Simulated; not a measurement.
# GdIn5Rh: easy axis and its convergence, part 2 of 2

Aim: the direction that the moments of GdIn5Rh prefer, and how far the answer is converged.

Plane-wave spin-polarised DFT; first run at LDA with U = 6 eV on Gd f; each input names its own settings.

So far: Set-up; The magnetic state; Anisotropy on a 10×5×6 mesh.

### 3. Anisotropy on a 10×5×6 mesh (continued)

Level of this step: LDA with U = 6 eV on Gd f; plane-wave spin-polarised DFT, collinear, default PAW files, magnetocrystalline anisotropy from one run's states.

Force theorem, second variation; meV a cell from the first direction. Anisotropy, by row:

```csv
x,y,z,energy (meV),energy tetrahedra (meV),beyond first order (meV),on atom Gd1 (meV),on atom Gd2 (meV),on atom In3 (meV),on atom In4 (meV),on atom In5 (meV)
1,0,0,0,0,0.5433,0,0,0,0,0
0,1,0,-0.005941,-0.03898,0.5768,0.003783,0.003784,-0.01878,-0.01878,-0.01878
0,0,1,0.3049,0.5243,0.7392,0.08545,0.08545,-0.01636,-0.01636,-0.01636
0.36,0.48,0.8,0.1939,0.3226,0.5039,0.05547,0.05547,-0.01464,-0.01464,-0.01464
```

Energies count from the first direction. A cell here is the cell of the run, with 14 atoms. «Beyond first order» is the run's estimate of what its approximation leaves out. The last columns give the parts found on single atoms (the first five of 14), which need not add up to the whole.

The directions spread over 0.311 meV a cell, the easiest of those tried, (0.00, 1.00, 0.00), lying 90° from the conventional c axis. The largest of the run's measures of uncertainty (scatter between sub-meshes where computed, gap between the sums, terms beyond first order) is 0.739 meV.

### 4. Anisotropy on a 6×3×4 mesh

Differences of this size are sensitive to the sampling, so the pass is repeated on another mesh.

Contents of input.yaml:

```yaml
crystal:
  lattice:
    - [4.64585129, 0.0, 0.0]
    - [0.0, 9.29170258, 0.0]
    - [0.0, 0.0, 7.47232489]
  atoms:
    - { symbol: Gd, position: [0.0, 0.0, 0.0], spin: 7.1 }
    - { symbol: Gd, position: [0.0, 0.5, 0.0], spin: -7.1 }
    - { symbol: In, position: [0.0, 0.25, 0.30212564] }
    - { symbol: In, position: [0.0, 0.75, 0.30212564] }
    - { symbol: In, position: [0.0, 0.25, 0.69787436] }
    - { symbol: In, position: [0.0, 0.75, 0.69787436] }
    - { symbol: In, position: [0.5, 0.0, 0.30212564] }
    - { symbol: In, position: [0.5, 0.5, 0.30212564] }
    - { symbol: In, position: [0.5, 0.0, 0.69787436] }
    - { symbol: In, position: [0.5, 0.5, 0.69787436] }
    - { symbol: In, position: [0.5, 0.25, 0.0] }
    - { symbol: In, position: [0.5, 0.75, 0.0] }
    - { symbol: Rh, position: [0.0, 0.0, 0.5] }
    - { symbol: Rh, position: [0.0, 0.5, 0.5] }
magnetization:
  spin_polarized: true
kpoints:
  mp_grid: { grid: [8, 4, 6] }
hamiltonian:
  xc: lda
  hubbard: { sites: [{ species: Gd, l: f, u_eff: 6.0 }] }
scf:
  occupations: { method: fermi_dirac, width: 0.15 }
  lower_state_search: "off"
output:
  eigenstates:
    nscf_kmesh: { grid: [6, 3, 4] }
    top_band: c300
    magnetocrystalline_anisotropy: {}
checkpoint:
  read: ground.run
```

Command:

```bash
$ dft run input.yaml --threads 8 --pin off --max-ram 15360MiB --backend cpu --events-out ev --progress --plain --runs-dir out
```

Numbers of over 12 decimals in the logs are rounded to 6 here.

Output:

```text
[...]
Crystal: 14 atoms, lattice volume = 322.564 Å³
Basis set: ecut = 420 eV, 6333 PW (Γ)
Bands: 132, of which v1, the nominal top of the filled ones, is band 100 counted from 1 (99 counted from 0)
Symmetry: 8 space group operations
[...]
k-points: 60 of 192
[...]
SCF iter   2: F=-85389.224899 eV  HF=-85389.224899 eV  |F-HF|=8.85e-9  |Δ(HF+E_count)|=   5.25e-9  Δρ=8.01e-7 (↑8.01e-7 ↓8.01e-7)  dr2=2.05e-8  dr2_m=4.73e-11  M=0.000 μB ∫|m|=14.768 μB  ethr=1.40e-11  ⟨swp⟩=8.2  Hψ=70556  notcnv=0
SCF 1 converged in 2 iterations: F = -85389.224899 eV  dr2 = 2.05e-8
[...]
Magnetocrystalline anisotropy: 0 of 24 k-points coupled
Magnetocrystalline anisotropy: 6 of 24 k-points coupled
[...]
Magnetocrystalline anisotropy: 24 of 24 k-points coupled
[...]
SCF converged after 2 iterations
Magnetization: 0.0000 μB (100.0000 up, 100.0000 down)
Absolute magnetization: 14.7759 μB (∫|ρ↑−ρ↓|, with the PAW one-centre terms)
[...]
Per-site moments (μB) at R_I (Å): [(7.145047, 1.336185), (-7.145047, 1.336185), (-7.495858797542656e-11, 1.135851), (-7.49583740455067e-11, 1.135851), (-7.495849855449024e-11, 1.135851), (-7.495854014899682e-11, 1.135851), (-0.00507294, 1.135851), (0.00507294, 1.135851), (-0.00507294, 1.135851), (0.00507294, 1.135851), (-1.1538292721191108e-9, 1.336185), (-1.1538288927676718e-9, 1.336185), (0.0040513, 1.135851), (-0.00405131, 1.135851)]
Free energy (F): -85389.224899 eV
[...]
Internal energy: -85388.850034 eV  (E = F + TS)
E sigma→0 (E₀):  -85389.037466 eV
Entropy (-TS):   -0.374865 eV (-26.776 meV/atom)
Fermi energy:    12.608029 eV
[...]
--- Band table (eV; the first three rows and the last of 120) ---
  k-point 0 ↑: bands = [... 96 lower, 11.7309, 13.1469, 13.1947, 13.2455, 13.4841, 13.7938, 13.8151, 14.1256, ... 28 higher]
  k-point 1 ↑: bands = [... 96 lower, 12.0523, 12.7559, 12.8771, 13.0447, 13.0694, 13.3656, 14.0847, 14.3581, ... 28 higher]
  k-point 2 ↑: bands = [... 96 lower, 11.8745, 12.3397, 12.5045, 12.8235, 12.8336, 12.9749, 13.4568, 13.9185, ... 28 higher]
  k-point 59 ↓: bands = [... 96 lower, 11.1636, 11.2273, 11.2866, 12.0907, 12.1999, 12.9078, 12.9981, 13.3487, ... 28 higher]
Occupation matrices written to <dir>
```

Elapsed: 2.6 min, on 8 threads of Arm Neoverse V2, shared host; peak memory 7.6 GiB; 19 min of CPU time.

This step gave:

| Quantity | Value |
| --- | --- |
| free energy | -85389.2249 eV |
| symmetry operations | 8 |
| final state | antiferromagnetic |
| electrons in the Hubbard shells | 7.016, 7.016 electrons |
| kernel scale | 1.011 |
| Goldstone residual | 0.007752 |

Force theorem, second variation; meV a cell from the first direction. Anisotropy, by row:

```csv
x,y,z,energy (meV),energy tetrahedra (meV),beyond first order (meV),on atom Gd1 (meV),on atom Gd2 (meV),on atom In3 (meV),on atom In4 (meV),on atom In5 (meV)
1,0,0,0,0,0.5355,0,0,0,0,0
0,1,0,-0.01802,0.0752,0.578,-0.003564,-0.003563,-0.01728,-0.01728,-0.01728
0,0,1,0.261,0.1343,0.7336,0.06417,0.06417,-0.01492,-0.01492,-0.01492
0.36,0.48,0.8,0.1638,0.1043,0.5012,0.04049,0.04049,-0.01334,-0.01334,-0.01334
```

The directions spread over 0.279 meV a cell, the easiest of those tried, (0.00, 1.00, 0.00), lying 90° from the conventional c axis. The largest of the run's measures of uncertainty (scatter between sub-meshes where computed, gap between the sums, terms beyond first order) is 0.734 meV.

### 5. The meshes together

```csv
mesh,range of energies (meV a cell),"easiest, from c (°)",time
6×3×4,0.279,90,2.6 min
10×5×6,0.311,90,6.6 min
```

### 6. Outcome

```yaml
spread_of_the_directions_energies: 0.311 meV a cell
largest_measure_of_uncertainty: 0.739 meV
```

The easy direction is not determined: the directions spread over 0.311 meV a cell, while its error estimate, its scatter between sub-meshes or the gap between its two sums reaches 0.739 meV. Between the last two meshes the direction of the smeared sum stays and the size goes from 0.279 to 0.311 meV, so the size is not converged. The run's own quadratic fit puts the easiest axis at (0.00, 1.00, 0.00), 90° from c, and the hardest at (0.00, 0.00, 1.00), 0.311 meV higher. The sum by tetrahedra picks another easy direction than the smeared sum on 6×3×4.

To bear in mind: The dipole–dipole energy is not included. The cell is a computed entry of a database, at its computed volume; whether it is the phase that this substance takes at low temperature was not checked, so the results belong to this structure alone. The program's own search for lower states was off in the run that this rests on. The 4f shell is half filled, so it carries no orbital moment to first order.

[Logs and program files are shortened in this print: banners, set-up blocks, solver, clock and traceback lines can be left out without a mark of their own.]

[Logs are printed without paths, hosts, clocks, repeated set-up lines and the standing remarks that a program may print on its own settings, such as how far it seeks lower states.]

[Hosts, paths, dates, database ids (printed as entryN), source tags and the programs' standing remarks are cut or masked in the printed files.]

[Where a cell is said to come from a database of computed structures, the database is the Materials Project.]
